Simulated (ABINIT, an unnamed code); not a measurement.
# Titanium (Im-3m): phonons by linear response

Aim: the phonon dispersion of Titanium (Im-3m), checked by a second program.

Calculated with ABINIT 10.8.3; DFT LDA, scalar-relativistic, plane waves, PseudoDojo norm-conserving pseudopotentials.

Report form: the programs' logs are mostly left out.

This is not the structure that Ti takes at ambient pressure and room temperature (hexagonal, No. 194); it is a model or a phase of other conditions.

## Step 1: Starting point

The structure is cubic, space group Im-3m (No. 229). Conventional cell: a = 3.282 Å, b = 3.282 Å, c = 3.282 Å, α = 90.00°, β = 90.00°, γ = 90.00°. Ti has 8 Ti at 2.84 Å nearest.

## Step 2: A first look

A first run with smearing and empty bands tells whether the crystal has a gap, which decides between fixed occupations and smearing later on.

probe.abi reads:

```
# ground state
tolvrs 1.0d-08
prtden 1
prtwf 1

# basis, mesh and filling
ecut 38.0
ngkpt 8 8 8
nshiftk 1
shiftk 0.0 0.0 0.0
istwfk *1
occopt 7
tsmear 0.005
nband 12
nstep 100
diemac 9.0
prtebands 0
prtgsr 0
useylm 1

# cell and atoms
acell 5.371159825 5.371159825 5.371159825
rprim 
    0.5773502692 0.5773502692 0.5773502692
    -0.5773502692 0.5773502692 0.5773502692
    -0.5773502692 -0.5773502692 0.5773502692
ntypat 1
znucl 22
natom 1
typat 1
xred 
    0.0 0.0 0.0
pp_dirpath "./pseudo"
pseudos "Ti.upf"
```

Run with:

```
$ OMP_NUM_THREADS=1 mpirun -n 4 abinit probe.abi > probe.log
```

Numbers from this step:

```yaml
volume_per_atom: 17.68 Å³
pressure: -10.99 GPa
gap_on_the_k_mesh: 0 eV
```

No gap opens on this mesh, so smearing is kept; the printed pressure holds the stress of the finite basis too.

## Step 3: Relaxation

The harmonic expansion needs vanishing forces, and a free crystal bears no stress, so cell and atoms are brought to rest. Stress is more sensitive to the basis than forces are: the last 3 Ha under the cutoff are smoothed with ecutsm, and the cutoff is raised above that of the later runs.

relax.abi reads:

```
# relaxation
ionmov 2
optcell 2
dilatmx 1.08
ntime 40
tolmxf 1.0d-05
tolvrs 1.0d-14
prtwf 0
prtden 0
chksymtnons 0

# basis, mesh and filling
ecut 47.0
ecutsm 3.0
ngkpt 16 16 16
nshiftk 1
shiftk 0.0 0.0 0.0
istwfk *1
occopt 6
tsmear 0.01
nband 12
nstep 100
diemac 1000000.0
prtebands 0
prtgsr 0
useylm 1

# cell and atoms
acell 5.371159825 5.371159825 5.371159825
rprim 
    0.5773502692 0.5773502692 0.5773502692
    -0.5773502692 0.5773502692 0.5773502692
    -0.5773502692 -0.5773502692 0.5773502692
ntypat 1
znucl 22
natom 1
typat 1
xred 
    0.0 0.0 0.0
pp_dirpath "./pseudo"
pseudos "Ti.upf"
```

Run with:

```
$ OMP_NUM_THREADS=1 mpirun -n 4 abinit relax.abi > relax.log
```

The steps of the relaxation:

```
step  energy less that of the first step (eV)  largest force (eV/Å)  volume (Å³)
   1                                   0.0000                0.0000        17.68
   2                                  -0.0346                0.0000        17.09
   3                                  -0.0673                0.0000        15.72
   4                                  -0.0677                0.0000        15.85
   5                                  -0.0677                0.0000        15.84
```

```
conventional cell, symmetrised  before  after   change
                         a (Å)   3.282  3.164   -3.6 %
                         b (Å)   3.282  3.164   -3.6 %
                         c (Å)   3.282  3.164   -3.6 %
              volume (Å³/atom)   17.68  15.84  -10.4 %
```

Final coordinates:

```xyz
1
Lattice="1.5821 1.5821 1.5821 -1.5821 1.5821 1.5821 -1.5821 -1.5821 1.5821" Properties=species:S:1:pos:R:3 pbc="T T T"
Ti    0.0000    0.0000    0.0000
```

Numbers from this step:

| Quantity | Value |
| --- | --- |
| volume per atom | 15.84 Å³ |
| pressure | -4.17e-4 GPa |

The volume changes by -10.4 % in this run and stands -10.4 % from the first cell.

## Step 4: Self-consistent run for the response

First-order wavefunctions inherit every error of the ground state, hence the very tight tolvrs. Smearing stays on, as the first look found no gap above 0.3 eV.

gs.abi reads:

```
# ground state
tolvrs 1.0d-16
prtden 1
prtwf 1

# basis, mesh and filling
ecut 38.0
ngkpt 16 16 16
nshiftk 1
shiftk 0.0 0.0 0.0
istwfk *1
occopt 6
tsmear 0.01
nband 12
nstep 100
diemac 1000000.0
prtebands 0
prtgsr 0
useylm 1

# cell and atoms
acell 5.178505249 5.178505249 5.178505249
rprim 
    0.5773502692 0.5773502692 0.5773502692
    -0.5773502692 0.5773502692 0.5773502692
    -0.5773502692 -0.5773502692 0.5773502692
ntypat 1
znucl 22
natom 1
typat 1
xred 
    0.0 0.0 0.0
pp_dirpath "./pseudo"
pseudos "Ti.upf"
```

Run with:

```
$ OMP_NUM_THREADS=1 mpirun -n 4 abinit gs.abi > gs.log
```

This step gave:

- pressure: -0.1857 GPa

The cell stands at -0.19 GPa: the relaxation ran with a smoothed and higher cutoff, and the difference is a stress of the finite basis.

## Step 5: Linear response at Γ

At q = 0 one unit cell holds all displacements. The response is solved for single atoms along the cell's directions, and symmetry skips those that follow from others. The crystal is treated as a metal, which screens a static field, so no field response is asked.

dfpt_gamma.abi reads:

```

# common to the responses
getwfk_filepath "gso_WFK"
kptopt 2
nqpt 1
qpt 0.0 0.0 0.0
asr 0
chneut 0

# displacements
rfphon 1
rfatpol 1 1
rfdir 1 1 1
tolvrs 1.0d-10
prtwf 0

# basis, mesh and filling
ecut 38.0
ngkpt 16 16 16
nshiftk 1
shiftk 0.0 0.0 0.0
istwfk *1
occopt 6
tsmear 0.01
nband 12
nstep 100
diemac 1000000.0
prtebands 0
prtgsr 0
useylm 1

# cell and atoms
acell 5.178505249 5.178505249 5.178505249
rprim 
    0.5773502692 0.5773502692 0.5773502692
    -0.5773502692 0.5773502692 0.5773502692
    -0.5773502692 -0.5773502692 0.5773502692
ntypat 1
znucl 22
natom 1
typat 1
xred 
    0.0 0.0 0.0
pp_dirpath "./pseudo"
pseudos "Ti.upf"
```

Run with:

```
$ OMP_NUM_THREADS=1 mpirun -n 4 abinit dfpt_gamma.abi > dfpt_gamma.log
```

With one atom there are acoustic modes alone, which should vanish; they come out at 2.07 cm⁻¹ in size, the error that the sum rule removes later.

## Step 6: Modes with the sum rule

anaddb reads the merged derivatives and imposes the acoustic sum rule.

anaddb.abi reads:

```
ddb_filepath "gamma_DDB"
output_file "anaddb.abo"
outdata_prefix "anaddb"
asr 1
chneut 1
enunit 2
eivec 1
nph1l 1
qph1l 0.0 0.0 0.0 1.0
```

mrgddb.in reads:

```
gamma_DDB
merged
2
dfpt_gammao_DDB
gso_DDB
```

Run with:

```
$ mrgddb < mrgddb.in > mrgddb.log
$ OMP_NUM_THREADS=1 anaddb anaddb.abi > anaddb.log
```

Zone-centre frequencies as printed; negative means imaginary. Modes:

```
mode  frequency (cm⁻¹)
   1                 0
   2                 0
   3                 0
```

## Step 7: Sum rules set otherwise (asr 0)

Without the rule the raw error of the acoustic modes shows.

Changes to anaddb.abi since step 6:

```diff
@@ -3,4 +3,4 @@
 outdata_prefix "anaddb"
-asr 1
-chneut 1
+asr 0
+chneut 0
 enunit 2
```

mrgddb.in is that of step 6.

Numbers from this step:

```yaml
largest_acoustic_frequency_at_the_zone_centre_before_the_sum_rule: 2.07 cm⁻¹
```

Zone-centre frequencies as printed; negative means imaginary. Modes:

```
mode  frequency (cm⁻¹)
   1              2.07
   2              2.07
   3              2.07
```

## Step 8: Linear response on the mesh

Linear response treats each wavevector in the unit cell, with no supercell; the 4×4×4 mesh fixes the range of the force constants to be had.

dfpt_q.abi reads:

```
ndtset 7

# wavevectors
qpt1 0.25 0.0 0.0
qpt2 0.5 0.0 0.0
qpt3 0.5 0.25 0.0
qpt4 0.25 0.25 0.25
qpt5 0.5 0.25 0.25
qpt6 0.25 -0.25 0.25
qpt7 0.5 0.5 0.5

# displacements
getwfk_filepath "gso_WFK"
getwfq_filepath "gso_WFK"
kptopt 3
nqpt 1
rfphon 1
rfatpol 1 1
rfdir 1 1 1
tolvrs 1.0d-10
prtwf 0

# basis, mesh and filling
ecut 38.0
ngkpt 16 16 16
nshiftk 1
shiftk 0.0 0.0 0.0
istwfk *1
occopt 6
tsmear 0.01
nband 12
nstep 100
diemac 1000000.0
prtebands 0
prtgsr 0
useylm 1

# cell and atoms
acell 5.178505249 5.178505249 5.178505249
rprim 
    0.5773502692 0.5773502692 0.5773502692
    -0.5773502692 0.5773502692 0.5773502692
    -0.5773502692 -0.5773502692 0.5773502692
ntypat 1
znucl 22
natom 1
typat 1
xred 
    0.0 0.0 0.0
pp_dirpath "./pseudo"
pseudos "Ti.upf"
```

Run with:

```
$ OMP_NUM_THREADS=1 mpirun -n 4 abinit dfpt_q.abi > dfpt_q.log
```

This step gave:

```
lowest mode on the q mesh (acoustic ones at the zone centre apart) : -152.9 cm⁻¹
```

Frequencies (cm⁻¹) before the sum rule at the irreducible wavevectors but Γ, which is solved apart; negative means imaginary. Frequencies by wavevector:

```
  q (fractions)  star  mode 1  mode 2  mode 3
       0.25 0 0    12  -77.58   83.44   167.2
        0.5 0 0     6  -152.9   147.8   157.9
     0.5 0.25 0    24  -99.51    76.6   188.7
 0.25 0.25 0.25     6   137.1   146.8   146.8
  0.5 0.25 0.25    12   166.9     197   203.2
0.25 -0.25 0.25     2    -102    -102    -102
    0.5 0.5 0.5     1   229.8   229.8   229.8
```

## Step 9: Interpolated phonon bands

anaddb transforms the dynamical matrices to force constants and back along the path; points of the mesh come back as solved, but for the sum rule and, in polar crystals, the LO-TO term at Γ; the rest is interpolation.

anaddb.abi reads:

```
ddb_filepath "all_DDB"
output_file "anaddb.abo"
outdata_prefix "anaddb"
ifcflag 1
ngqpt 4 4 4
nqshft 1
q1shft 0.0 0.0 0.0
asr 1
chneut 0
dipdip 0
dipquad 0
quadquad 0
enunit 0
eivec 0
nph1l 62
qph1l 
    0.0 0.0 0.0 1.0
    0.05 0.05 -0.05 1.0
    0.1 0.1 -0.1 1.0
    0.15 0.15 -0.15 1.0
    0.2 0.2 -0.2 1.0
    0.25 0.25 -0.25 1.0
    0.3 0.3 -0.3 1.0
    0.35 0.35 -0.35 1.0
    0.4 0.4 -0.4 1.0
    0.45 0.45 -0.45 1.0
    0.5 0.5 -0.5 1.0
    0.5 0.45 -0.5 1.0
    0.5 0.4 -0.5 1.0
    0.5 0.35 -0.5 1.0
    0.5 0.3 -0.5 1.0
    0.5 0.25 -0.5 1.0
    0.5 0.2 -0.5 1.0
    0.5 0.15 -0.5 1.0
    0.5 0.1 -0.5 1.0
    0.5 0.05 -0.5 1.0
    0.5 0.0 -0.5 1.0
    0.45 0.0 -0.45 1.0
    0.4 0.0 -0.4 1.0
    0.35 0.0 -0.35 1.0
    0.3 0.0 -0.3 1.0
    0.25 0.0 -0.25 1.0
    0.2 0.0 -0.2 1.0
    0.15 0.0 -0.15 1.0
    0.1 0.0 -0.1 1.0
    0.05 0.0 -0.05 1.0
    0.0 0.0 0.0 1.0
    0.075 0.025 -0.025 1.0
    0.15 0.05 -0.05 1.0
    0.225 0.075 -0.075 1.0
    0.3 0.1 -0.1 1.0
    0.375 0.125 -0.125 1.0
    0.45 0.15 -0.15 1.0
    0.525 0.175 -0.175 1.0
    0.6 0.2 -0.2 1.0
    0.675 0.225 -0.225 1.0
    0.75 0.25 -0.25 1.0
    0.725 0.275 -0.275 1.0
    0.7 0.3 -0.3 1.0
    0.675 0.325 -0.325 1.0
    0.65 0.35 -0.35 1.0
    0.625 0.375 -0.375 1.0
    0.6 0.4 -0.4 1.0
    0.575 0.425 -0.425 1.0
    0.55 0.45 -0.45 1.0
    0.525 0.475 -0.475 1.0
    0.5 0.5 -0.5 1.0
    0.75 0.25 -0.25 1.0
    0.725 0.225 -0.275 1.0
    0.7 0.2 -0.3 1.0
    0.675 0.175 -0.325 1.0
    0.65 0.15 -0.35 1.0
    0.625 0.125 -0.375 1.0
    0.6 0.1 -0.4 1.0
    0.575 0.075 -0.425 1.0
    0.55 0.05 -0.45 1.0
    0.525 0.025 -0.475 1.0
    0.5 0.0 -0.5 1.0
```

mrgddb.in reads:

```
all_DDB
merged
8
dfpt_gammao_DDB
dfpt_qo_DS1_DDB
dfpt_qo_DS2_DDB
dfpt_qo_DS3_DDB
dfpt_qo_DS4_DDB
dfpt_qo_DS5_DDB
dfpt_qo_DS6_DDB
dfpt_qo_DS7_DDB
```

Run with:

```
$ mrgddb < mrgddb.in > mrgddb.log
$ OMP_NUM_THREADS=1 anaddb anaddb.abi > anaddb.log
```

Numbers from this step:

```
lowest frequency on the path : -159.1 cm⁻¹
```

Anaddb. Phonon branches along the path, in cm⁻¹:

```
    point  branch 1  branch 2  branch 3
        Γ         0         0         0
  halfway       137       147       147
        H       230       230       230
  halfway       167       197       203
        N      -153       148       158
  halfway       -78        83       167
        Γ         0         0         0
  halfway       -86       -86       207
        P      -102      -102      -102
  halfway       136       181       181
        H       230       230       230
jump to P      -102      -102      -102
  halfway      -159        95       136
        N      -153       148       158
```

The path dips to 159i cm⁻¹.

## Step 10: Sums over the zone

Sums over the zone need many more wavevectors than were solved, so the interpolation is sampled on a dense mesh.

anaddb.abi reads:

```
ddb_filepath "all_DDB"
output_file "anaddb.abo"
outdata_prefix "anaddb"
ifcflag 1
ngqpt 4 4 4
nqshft 1
q1shft 0.0 0.0 0.0
asr 1
chneut 0
dipdip 0
dipquad 0
quadquad 0
prtdos 2
ng2qpt 20 20 20
dosdeltae 4.5563e-06
ntemper 11
temperinc 100.0
tempermin 0.0
```

Run with:

```
$ OMP_NUM_THREADS=1 anaddb anaddb.abi > anaddb.log
```

Read from the output:

| Quantity | Value |
| --- | --- |
| share of modes beyond 3i cm⁻¹ on the dense interpolated mesh | 0.2366 |

Tetrahedra. Table of phonon density of states by wavenumber; read off at these points:

```
wavenumber (cm⁻¹)  phonon density of states (1/cm⁻¹/cell)
           -160.0                                       0
           -150.0                                 0.00475
           -140.0                                 0.00886
           -130.0                                 0.00678
           -120.0                                 0.00562
           -110.0                                 0.00526
           -100.0                                 0.00523
            -90.0                                 0.00502
            -80.0                                 0.00477
            -70.0                                 0.00433
            -60.0                                 0.00391
            -50.0                                 0.00349
            -40.0                                 0.00317
            -30.0                                 0.00318
            -20.0                                 0.00325
            -10.0                                 0.00315
              0.0                                 0.00310
             10.0                                 0.00307
             20.0                                 0.00351
             30.0                                 0.00367
             40.0                                 0.00420
             50.0                                 0.00480
             60.0                                 0.00510
             70.0                                 0.00555
             80.0                                 0.00606
             90.0                                 0.00679
            100.0                                 0.00740
            110.0                                 0.00830
            120.0                                 0.00924
            130.0                                  0.0103
            140.0                                  0.0118
            150.0                                  0.0133
            160.0                                  0.0156
            170.0                                  0.0217
            177.0                                  0.0301
            180.0                                  0.0284
            190.0                                  0.0263
            200.0                                  0.0150
            210.0                                 0.00855
            220.0                                 0.00620
            230.0                                  6.4e-4
            240.0                                       0
```

## Step 11: A second program

A second program on the same cell, potentials, cutoff and meshes tests the implementation of the phonon response, not its convergence.

This step: DFT LDA, scalar-relativistic, plane waves, PseudoDojo norm-conserving pseudopotentials (unnamed code).

input.yaml reads:

```yaml
crystal:
  lattice:
    - [1.5821400576, 1.5821400576, 1.5821400576]
    - [-1.5821400576, 1.5821400576, 1.5821400576]
    - [-1.5821400576, -1.5821400576, 1.5821400576]
  atoms:
    - { symbol: Ti, position: [0.0, 0.0, 0.0] }
kpoints:
  mp_grid: { grid: [16, 16, 16] }
hamiltonian:
  xc: lda
  pseudopotentials: { kind: nc, accuracy: standard }
scf:
  occupations: { method: methfessel_paxton, width: 0.27211 }
output:
  eigenvalues: true
basis:
  ecutwfc: 1034.033
phonons:
  method: dfpt
  qmesh: [4, 4, 4]
  temperatures: { t_max: 1000, t_step: 50 }
  qpath:
    path:
      - [[0.0, 0.0, 0.0], [0.5, 0.5, -0.5], [0.5, 0.0, -0.5], [0.0, 0.0, 0.0], [0.75, 0.25, -0.25], [0.5, 0.5, -0.5]]
      - [[0.75, 0.25, -0.25], [0.5, 0.0, -0.5]]
    npoints: 10
```

Run with:

```
$ dft run input.yaml --threads 4 --pin off --max-ram 16384MiB --backend cpu --events-out ev --progress --plain --runs-dir out
```

Elapsed: 2 min, on 4 threads; peak memory 4.6 GiB.

Read from the output:

| Item | Value |
| --- | --- |
| sum-rule residual before enforcement | 2.34e-4 eV/Å² |
| share of modes beyond 3i cm⁻¹ on the dense interpolated mesh | 0.2422 |

## Step 12: The two compared: ABINIT PseudoDojo and the unnamed code, PseudoDojo

Worked out from the results:

* root-mean-square difference: 0.05 cm⁻¹
* largest difference: 0.08 cm⁻¹
* root-mean-square difference on the path: 0.1 cm⁻¹
* largest difference on the path: 0.3 cm⁻¹

The interpolated bands of the two lie on top of each other.

At the solved wavevectors the largest difference (acoustic modes at Γ apart) is 0.03 % of the highest mode.

## Step 13: Results

| Item | Value |
| --- | --- |
| space group after relaxation | Im-3m |
| volume per atom | 15.8 Å³ |
| q mesh | 4×4×4 |
| lowest mode on the q mesh (acoustic ones at the zone centre apart) | -152.9 cm⁻¹ |
| imaginary modes on the q mesh | yes |
| largest difference from the unnamed code, PseudoDojo | 0.08 cm⁻¹ |

Titanium (Im-3m) is unstable: a mode solved on the 4×4×4 mesh is imaginary, 153i cm⁻¹; its spectrum reaches 230 cm⁻¹. The most unstable solved mode lies at q = (0.5, 0, 0), on the zone boundary, so the distortion that it points to doubles the cell. ABINIT PseudoDojo and the unnamed code, PseudoDojo agree to 0.08 cm⁻¹ (0.03 % of the highest mode compared) on all solved modes but the acoustic ones at Γ. These are harmonic frequencies at zero temperature: anharmonic shifts and linewidths and thermal expansion are left out. In a metal the frequencies hang on the k mesh and the smearing, most of all near Kohn anomalies. The unnamed code warns that the cutoff lies 10 % under the one recommended for these files; agreement at one cutoff is not convergence. The relaxed cell is 10 % smaller in volume than the measured one, and all results belong to that cell.

[Host names and launcher messages were left out of these logs when they were recorded.]

[Logs are printed without paths, hosts, clocks, repeated set-up lines and the standing remarks that a program may print on its own settings, such as how far it seeks lower states.]

[Hosts, paths, dates, database ids (printed as entryN), source tags and the programs' standing remarks are cut or masked in the printed files.]
